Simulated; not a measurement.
## AlPt (Pm-3m): phonon inputs changed

Aim: a phonon run on AlPt (Pm-3m) at the usual settings, then tests of other inputs against it.

Method: DFT LDA, scalar-relativistic, plane waves, PAW.

### 1. Set-up

Symmetry: Pm-3m, No. 221, cubic system. Conventional cell: a = 3.039 Å, b = 3.039 Å, c = 3.039 Å, α = 90.00°, β = 90.00°, γ = 90.00°. Nearest to Al lie 8 Pt at 2.63 Å. Nearest to Pt lie 8 Al at 2.63 Å. Farther neighbours are not listed.

### 2. Linear response at the zone centre

The cell comes from relaxations at this level that are not shown. The zone centre comes first: it holds the modes that light can see, as far as symmetry allows. No field response is asked, since the mesh shows no gap.

input.yaml

```yaml
crystal:
  lattice:
    - [3.038675417, 0.0, 0.0]
    - [0.0, 3.038675417, 0.0]
    - [0.0, 0.0, 3.038675417]
  atoms:
    - { symbol: Al, position: [0.0, 0.0, 0.0] }
    - { symbol: Pt, position: [0.5, 0.5, 0.5] }
kpoints:
  mp_grid: { grid: [16, 16, 16] }
hamiltonian:
  xc: lda
scf:
  occupations: { method: methfessel_paxton, width: 0.2 }
output:
  eigenvalues: true
phonons:
  method: dfpt
```

On the command line:

```bash
$ dft run input.yaml --threads 4 --pin off --max-ram 7168MiB --backend cpu --events-out ev --progress --plain --runs-dir out
```

Numbers of over 12 decimals in the logs are rounded to 6 here.

The log of the run:

```text
Engine: dft, aarch64-unknown-linux-gnu
Pseudopotentials: kind: paw
Pseudopotential: Al, paw, valence charge 3, recommended cutoff 420 eV (normal), Al.paw
Pseudopotential: Pt, paw, valence charge 18, recommended cutoff 420 eV (normal), Pt.paw
Functional definition: SPW92
  exchange = slater_x
  correlation = pw_c
Crystal: 2 atoms, lattice volume = 28.058 Å³
Basis set: ecut = 420 eV, 515 PW (Γ), exchange–correlation on 48×48×48 points (8 copies of the dense FFT grid, shifted against one another)
Bands: 15, of which v1, the nominal top of the filled ones, is band 11 counted from 1 (10 counted from 0)
Symmetry: 48 space group operations
k-points: 405 of 4096 (irreducible under 8 space group operations, time reversal used)
Non-local potential: Al, projectors of the file, l = 0: 2, l = 1: 2, l = 2: 1
Non-local potential: Pt, projectors of the file, l = 0: 3, l = 1: 2, l = 2: 2, l = 3: 1
PAW form: soft (Blöchl's): semilocal exchange-correlation on the pseudo side does not see the compensation charge
PAW frozen core: Al, regenerated for the run's functional, and the local potential with it (the file was generated under x = pbe(κ = 0.804, μ = 0.219515), c = pbe(β = 0.066725))
PAW frozen core: Pt, regenerated for the run's functional, and the local potential with it (the file was generated under x = pbe(κ = 0.804, μ = 0.219515), c = pbe(β = 0.066725))
PAW one-centre angular grid: Al, 110 points (default); XC on 64 Gauss nodes
PAW one-centre angular grid: Pt, 590 points (default); XC on 64 Gauss nodes
Initial density: superposition of atomic densities (neutral atoms: chi_scale 0, normalization atom), corrected by the library's trained network
Initial wavefunctions: pseudopotential atomic-orbital guess
Functional: x = slater, c = lda
SCF iter   1: F=—  HF=-12759.771465 eV  |F-HF|=—  |Δ(HF+E_count)|=         —  Δρ=4.15e-3  dr2=1.69e-3  ethr=1.77e-3  ⟨swp⟩=4.9  Hψ=28541  notcnv=0
preconditioner: auto → none  [metal: Δε(μ)=0.076 eV  Ē_g=10.677 eV  σ=0.200 eV  W_gap=0.31  n_scr=6 (ndim 8)  ℏωp=25.3 eV  f_vac=0.000  D(μ)=0.54/eV (n_scr^D=0)  sad-step TF]
SCF iter   2: F=—  HF=-12759.772149 eV  |F-HF|=—  |Δ(HF+E_count)|=   6.85e-4  S|Δr|=    0.00e0  Δρ=2.44e-3  dr2=8.13e-4  ethr=8.04e-6  ⟨swp⟩=2.1  Hψ=11522  notcnv=0
SCF iter   3: F=—  HF=-12759.772040 eV  |F-HF|=—  |Δ(HF+E_count)|=   1.09e-4  S|Δr|=    0.00e0  Δρ=3.56e-4  dr2=1.82e-5  ethr=3.87e-6  ⟨swp⟩=2.2  Hψ=10252  notcnv=0
SCF iter   4: F=—  HF=-12759.772035 eV  |F-HF|=—  |Δ(HF+E_count)|=   5.78e-6  S|Δr|=    0.00e0  Δρ=8.83e-5  dr2=2.64e-6  ethr=8.67e-8  ⟨swp⟩=2.0  Hψ=10250  notcnv=0
SCF iter   5: F=—  HF=-12759.772032 eV  |F-HF|=—  |Δ(HF+E_count)|=   2.31e-6  S|Δr|=    0.00e0  Δρ=3.87e-5  dr2=4.71e-7  ethr=1.26e-8  ⟨swp⟩=1.2  Hψ=6384  notcnv=0
SCF iter   6: F=—  HF=-12759.772034 eV  |F-HF|=—  |Δ(HF+E_count)|=   1.38e-6  S|Δr|=    0.00e0  Δρ=9.83e-6  dr2=2.34e-8  ethr=2.24e-9  ⟨swp⟩=2.4  Hψ=8076  notcnv=0
SCF iter   7: F=—  HF=-12759.772034 eV  |F-HF|=—  |Δ(HF+E_count)|=   6.31e-9  S|Δr|=    0.00e0  Δρ=6.82e-7  dr2=1.28e-10  ethr=1.12e-10  ⟨swp⟩=2.6  Hψ=9660  notcnv=0
SCF iter   8: F=-12759.772034 eV  HF=-12759.772034 eV  |F-HF|=3.64e-12  |Δ(HF+E_count)|=  1.27e-11  S|Δr|=    0.00e0  Δρ=4.91e-8  dr2=3.68e-13  ethr=1.00e-12  ⟨swp⟩=5.7  Hψ=24555  notcnv=0
SCF 1 converged in 8 iterations: F = -12759.772034 eV  dr2 = 3.68e-13
  greatest PAW one-centre occupation: 1.000 electrons in one spin orbital (limit 2), on the Pt atom at site 1 (counted from 0), in its partial waves of l = 0
DFPT response loops at Γ: preconditioner auto → Kerker (q_TF=auto, 2.600 Å⁻¹) (partly filled bands, converged f_vac=0.000); β = 1.00, the filter's whole step (`scf.mixing.beta` (0.50) is not read by the response loops under this deck's `scf.mixing.preconditioner`; to damp them name `kerker` or `kerker_dos`, under which they read `scf.mixing.beta`, and type it under 1.00, their step now; both keys bind the ground state too); Broyden in place of MSR1
SCF converged after 8 iterations
Stability not checked: this state was not tested for a lower state beside it, because cold or Methfessel-Paxton smearing, or corrected tetrahedra, fill the levels in a way that the test cannot read (fill_not_monotonic; see scf.lower_state_search)
Free energy (F): -12759.772034 eV
Harris-Foulkes:  -12759.772034 eV  (|F-HF|=3.64e-12)
Internal energy: -12759.773382 eV  (E = F + TS)
E sigma→0 (E₀):  -12759.772371 eV
Entropy (-TS):   0.001348 eV (0.674 meV/atom)
Fermi energy:    17.756039 eV
--- Per-component energies (eV) ---
  E_band       = -207.208869
  E_kinetic    = 667.761835
  E_local      = -2097.700049  (includes V_loc(G=0)·N_el)
  E_nonlocal   = 216.614147
  E_hartree    = 820.946221
  E_xc         = -302.617212
  E_vxc        = -335.842115  (∫ρ·V_xc dr)
  E_paw        = -9621.434885  (= ΣΔE_a)
  E_vpaw       = -299.935271  (= ΣTr[D̂ρ^β])
  E_aug_tail   = 0.000171  (compensation charges beyond the density's cutoff)
  E_ewald      = -2443.863196
  E_core_change = 0.519586  (= ΣΔE_core)
  E_smearing   = 0.001348  (= −TS)
  E_closure    = 0.000000  (closes the sum)
  Σ components = -12759.772034   (vs F -12759.772034, Δ=0.00e0)
--- Band table (eV; the first three rows and the last of 405) ---
  k-point 0: bands = [... 7 lower, 14.9765, 14.9765, 14.9765, 21.6592, 21.6592, 21.6592, 26.9771, 26.9771]
  k-point 1: bands = [... 7 lower, 14.8989, 14.8989, 14.9845, 21.2109, 21.7974, 21.7974, 26.8220, 27.2045]
  k-point 2: bands = [... 7 lower, 14.6905, 14.6905, 15.0074, 20.2161, 22.1872, 22.1872, 26.4043, 27.4335]
  k-point 404: bands = [... 7 lower, 16.3925, 16.3925, 18.4422, 19.4728, 19.4728, 19.4728, 22.8210, 24.0962]
--- Phonons (Γ-DFPT): 2 representative perturbations + reference, on 405 of 4096 k-points (Σ response iterations 7) ---
  k mesh reduced under 8 symmetry operations, with k and −k counted as one. Each operation leaves every solved perturbation unchanged. A smaller set is not used because it would not reduce the number of displacements times k-points to solve
  ASR residual: 4.532e-5 → 0.000e0 eV/Å²; symmetrization residual: 1.222e-6 eV/Å²
  ASR residual per site (eV/Å²): 3.17e-6 4.53e-5
  Γ frequencies (cm⁻¹): 0.00 0.00 0.00 225.83 225.83 225.83
  non-analytic LO–TO correction: not included (Born effective charges unavailable; polar crystals: no LO–TO splitting at Γ)
```

The job ended after 19 s (4 threads of Arm Neoverse N1, shared host; peak memory 0.84 GiB).

This step gave:

```yaml
volume_per_atom: 14.03 Å³
gap_on_the_k_mesh: 0 eV
sum_rule_residual_before_enforcement: 4.53e-5 eV/Å²
point_group: m-3m
highest_optical_mode_at_the_zone_centre_no_lo_to_term: 225.8 cm⁻¹
lowest_optical_zone_centre_mode: 225.8 cm⁻¹
```

Patterns of degenerate modes are one choice out of their space. Modes at Γ, with each element's share of the kinetic energy:

```
mode  frequency (cm⁻¹)  symmetry  Al %  Pt %
   1               0.0  acoustic    12    88
   2               0.0  acoustic    12    88
   3               0.0  acoustic    12    88
   4             225.8       T1u    88    12
   5             225.8       T1u    88    12
   6             225.8       T1u    88    12
```

Displacements in mode 4 (225.8 cm⁻¹), the largest set to 1:
```
Al1  0.00  0.00  1.00
Pt2  0.00  0.00 -0.14
```

Before it was imposed, the acoustic sum rule was missed by 4.5e-5 eV/Å². Small misses are needed for a sound result but don't prove that mesh and cutoff are converged. The lowest optical mode is real, 226 cm⁻¹.

### 3. The dispersion

Stability and thermal properties need the whole zone. Linear response on a 4×4×4 q mesh gives force constants as far as a supercell of that size would.

input.yaml: that of step 2 with these lines changed.

```diff
@@ -18 +18,8 @@
   method: dfpt
+  qmesh: [4, 4, 4]
+  temperatures: { t_max: 1000, t_step: 50 }
+  qpath:
+    path:
+      - [[0.0, 0.0, 0.0], [0.0, 0.5, 0.0], [0.5, 0.5, 0.0], [0.0, 0.0, 0.0], [0.5, 0.5, 0.5], [0.0, 0.5, 0.0]]
+      - [[0.5, 0.5, 0.5], [0.5, 0.5, 0.0]]
+    npoints: 10
```

The log of the run:

```text
[...]
Crystal: 2 atoms, lattice volume = 28.058 Å³
Basis set: ecut = 420 eV, 515 PW (Γ), exchange–correlation on 48×48×48 points (8 copies of the dense FFT grid, shifted against one another)
Bands: 15, of which v1, the nominal top of the filled ones, is band 11 counted from 1 (10 counted from 0)
Symmetry: 48 space group operations
k-points: 165 of 4096
[...]
SCF iter   1: F=—  HF=-12759.771459 eV  |F-HF|=—  |Δ(HF+E_count)|=         —  Δρ=4.15e-3  dr2=1.69e-3  ethr=1.77e-3  ⟨swp⟩=4.9  Hψ=11700  notcnv=0
[...]
SCF iter   8: F=-12759.772034 eV  HF=-12759.772034 eV  |F-HF|=1.82e-12  |Δ(HF+E_count)|=  1.09e-11  S|Δr|=    0.00e0  Δρ=4.97e-8  dr2=3.78e-13  ethr=1.00e-12  ⟨swp⟩=5.9  Hψ=10083  notcnv=0
SCF 1 converged in 8 iterations: F = -12759.772034 eV  dr2 = 3.78e-13
[...]
phonons: the bands overlap, so this run is a metal and interpolates without the dipole-dipole term. If the crystal is really an insulator or semiconductor, its LO-TO splitting is missing
NSCF: frozen V_eff on 165 k-points
[...]
DFPT response loops at q = (0, 0, 0) (fractional): preconditioner auto → Kerker (q_TF=auto, 2.600 Å⁻¹) (partly filled bands, converged f_vac=0.000); β = 1.00, the filter's whole step (`scf.mixing.beta` (0.50) is not read by the response loops under this deck's `scf.mixing.preconditioner`; to damp them name `kerker` or `kerker_dos`, under which they read `scf.mixing.beta`, and type it under 1.00, their step now; both keys bind the ground state too); Broyden in place of MSR1
[...]
SCF converged after 8 iterations
[...]
Free energy (F): -12759.772034 eV
[...]
Internal energy: -12759.773382 eV  (E = F + TS)
E sigma→0 (E₀):  -12759.772371 eV
Entropy (-TS):   0.001348 eV (0.674 meV/atom)
Fermi energy:    17.756039 eV
[...]
--- Band table (eV; the first three rows and the last of 165) ---
  k-point 0: bands = [... 7 lower, 14.9765, 14.9765, 14.9765, 21.6592, 21.6592, 21.6592, 26.9771, 26.9771]
  k-point 1: bands = [... 7 lower, 14.8989, 14.8989, 14.9845, 21.2109, 21.7974, 21.7974, 26.8220, 27.2045]
  k-point 2: bands = [... 7 lower, 14.6905, 14.6905, 15.0074, 20.2161, 22.1872, 22.1872, 26.4043, 27.4335]
  k-point 164: bands = [... 7 lower, 16.3925, 16.3925, 18.4422, 19.4728, 19.4728, 19.4728, 22.8210, 24.0962]
--- Phonons (Γ-DFPT): 2 representative perturbations + reference (Σ response iterations 7) ---
  ASR residual: 4.527e-5 → 0.000e0 eV/Å²; symmetrization residual: 1.223e-6 eV/Å²
  ASR residual per site (eV/Å²): 3.38e-6 4.53e-5
  Γ frequencies (cm⁻¹): 0.00 0.00 0.00 225.83 225.83 225.83
--- Phonons (arbitrary-q DFPT): 10 irreducible q on the 4×4×4 mesh ---
  q = [0.0000, 0.0000, 0.0000] (star 1, of the zone-centre solve; hermiticity 5.50e-7, symmetrization 1.36e-12): -0.00 -0.00 0.00 225.83 225.83 225.83
  q = [0.0000, 0.0000, 0.2500] (star 6, 4 solved perturbations in 4032 linear systems a pass and spin channel, the states on 1296 of 4096 k-point pairs; hermiticity 1.13e-7, symmetrization 3.90e-13): 52.54 52.54 78.66 235.97 235.97 299.85
[...]
q = [0.0000, 0.2500, -0.5000] (star 12, 6 solved perturbations on 1296 of 4096 k-point pairs; hermiticity 3.05e-7, symmetrization 1.55e-14): 31.56 52.38 93.21 233.86 270.90 323.98
[...]
sum rule: each row above includes the acoustic sum rule's correction from the zone centre's row sums; it moved no ω² by more than (0.25 cm⁻¹)²
  mesh force constants: q→R imaginary residual 2.95e-18; ASR residual 4.527e-5 → 0.000e0 eV/Å²; symmetrization residual 6.217e-15 eV/Å²
  interpolated dispersion: 62 rows × 6 modes
  density of states and harmonic sums: on the 20×20×20 q-mesh, interpolated from the force constants of a 4×4×4 supercell (no non-analytic term)
  largest difference from the sums on the solved wave vectors: F 6.85e-3 eV, S 1.72e-5 and C_V 1.04e-5 eV/K
  zero-point energy: 0.060441 eV/cell   skipped modes (ω ≤ 0): 34, of them read as no rigid motion or as one in doubt: 31 (1.140e-1 modes/cell left out, lowest -31.83 cm⁻¹)   left out of the sums: 1.91e-2 of the cell's modes: C_V's classical limit lies that fraction below 3 k_B per atom; for a crystal, a wire or a layer, F and S can be off by more, and a phonons.interpolated_qmesh denser along its periods is the remedy for the sampling
```

The job ended after 10 min (4 threads; peak memory 2.4 GiB).

Numbers from this step:

| Item | Value |
| --- | --- |
| lowest frequency on the path | -31.83 cm⁻¹ |
| highest frequency on the path or at a solved wavevector | 358.2 cm⁻¹ |
| lowest mode on the q mesh (acoustic modes at Γ apart) | -28.58 cm⁻¹ |

Frequencies (cm⁻¹) solved at each irreducible wavevector; negative means imaginary. Frequencies by wavevector, by row:

```csv
q in reciprocal lattice units,star,mode 1,mode 2,mode 3,mode 4,mode 5,mode 6
0 0 0,1,0,0,0,225.8,225.8,225.8
0 0 0.25,6,52.5,52.5,78.7,236,236,299.9
0 0 -0.5,3,51.4,51.4,119.8,249.5,249.5,358.2
0 0.25 0.25,12,-28.6,59.6,75.2,233.8,262.2,309.6
0 0.25 -0.5,12,31.6,52.4,93.2,233.9,270.9,324
0 -0.5 -0.5,3,41.6,61.2,61.2,218.6,289,289
0.25 0.25 0.25,8,18,18,68.3,267.8,267.8,290.3
0.25 0.25 -0.5,12,5.3,18.7,80.9,257.8,275.4,308.9
0.25 -0.5 -0.5,6,35.1,71.2,71.2,263.4,295.6,295.6
-0.5 -0.5 -0.5,1,77,77,77,301.8,301.8,301.8
```

Symmetry leaves 10 wavevectors to solve. The lowest mode among them, the acoustic zeros apart, lies at q = (0, 0.25, 0.25) and is imaginary, 28.6i cm⁻¹, so the energy falls along it. Between them the interpolated path dips to 32i cm⁻¹.

### 4. Test: three SCF iterations

The change under test: three SCF iterations. The ground state may not be reached. Against the base run the input also has no q mesh.

input.yaml, the sections that differ from step 3:

```yaml
scf:
  occupations: { method: methfessel_paxton, width: 0.2 }
  max_iter: 3
phonons:
  method: dfpt
# crystal, kpoints, hamiltonian, output: as in step 3
```

The log of the run:

```text
Engine: dft, aarch64-unknown-linux-gnu
Pseudopotentials: kind: paw
Pseudopotential: Al, paw, valence charge 3, recommended cutoff 420 eV (normal), Al.paw
Pseudopotential: Pt, paw, valence charge 18, recommended cutoff 420 eV (normal), Pt.paw
Functional definition: SPW92
  exchange = slater_x
  correlation = pw_c
Crystal: 2 atoms, lattice volume = 28.058 Å³
Basis set: ecut = 420 eV, 515 PW (Γ), exchange–correlation on 48×48×48 points (8 copies of the dense FFT grid, shifted against one another)
Bands: 15, of which v1, the nominal top of the filled ones, is band 11 counted from 1 (10 counted from 0)
Symmetry: 48 space group operations
k-points: 405 of 4096 (irreducible under 8 space group operations, time reversal used)
Non-local potential: Al, projectors of the file, l = 0: 2, l = 1: 2, l = 2: 1
Non-local potential: Pt, projectors of the file, l = 0: 3, l = 1: 2, l = 2: 2, l = 3: 1
PAW form: soft (Blöchl's): semilocal exchange-correlation on the pseudo side does not see the compensation charge
PAW frozen core: Al, regenerated for the run's functional, and the local potential with it (the file was generated under x = pbe(κ = 0.804, μ = 0.219515), c = pbe(β = 0.066725))
PAW frozen core: Pt, regenerated for the run's functional, and the local potential with it (the file was generated under x = pbe(κ = 0.804, μ = 0.219515), c = pbe(β = 0.066725))
PAW one-centre angular grid: Al, 110 points (default); XC on 64 Gauss nodes
PAW one-centre angular grid: Pt, 590 points (default); XC on 64 Gauss nodes
Initial density: superposition of atomic densities (neutral atoms: chi_scale 0, normalization atom), corrected by the library's trained network
Initial wavefunctions: pseudopotential atomic-orbital guess
Functional: x = slater, c = lda
SCF iter   1: F=—  HF=-12759.772262 eV  |F-HF|=—  |Δ(HF+E_count)|=         —  Δρ=4.20e-3  dr2=1.72e-3  ethr=1.77e-3  ⟨swp⟩=4.0  Hψ=60505  notcnv=0
preconditioner: auto → none  [metal: Δε(μ)=0.076 eV  Ē_g=10.677 eV  σ=0.200 eV  W_gap=0.31  n_scr=6 (ndim 8)  ℏωp=25.3 eV  f_vac=0.000  D(μ)=0.54/eV (n_scr^D=0)  sad-step TF]
SCF iter   2: F=—  HF=-12759.772151 eV  |F-HF|=—  |Δ(HF+E_count)|=   1.11e-4  S|Δr|=    0.00e0  Δρ=2.41e-3  dr2=8.00e-4  ethr=8.18e-6  ⟨swp⟩=2.0  Hψ=29246  notcnv=0
SCF iter   3: F=—  HF=-12759.772035 eV  |F-HF|=—  |Δ(HF+E_count)|=   1.16e-4  S|Δr|=    0.00e0  Δρ=2.21e-4  dr2=7.30e-6  ethr=3.81e-6  ⟨swp⟩=2.3  Hψ=25354  notcnv=0
Error: did not converge after 3 iterations: dr2 = 7.30e-6 (threshold 1.00e-11), under the density mixer `msr1`, which `scf.mixing.algorithm: auto` chose by the deck's other keys (type `scf.mixing.algorithm: msr1` to keep it); raise `scf.max_iter`, which need not help a stalled SCF, or adjust the mixing (`scf.mixing`) or, under a smearing, its width (`scf.occupations.width`, in either direction: another width is another result); this SCF holds its density and magnetisation to the symmetry operations that it keeps, and cannot end on a state that breaks one of them: if the state sought breaks one, re-run with `crystal.symmetry.detect: [rest of the remark cut]
```

Run time: 3.5 s. Hardware: 4 threads; peak memory 0.53 GiB.

The run stopped without converging, so none of its numbers is a property of the system.

The fault put into the input: too few SCF iterations.

(Part 1 of 2 ends here.)

[Logs are printed without paths, hosts, clocks, repeated set-up lines and the standing remarks that a program may print on its own settings, such as how far it seeks lower states.]

[Hosts, paths, dates, database ids (printed as entryN), source tags and the programs' standing remarks are cut or masked in the printed files.]
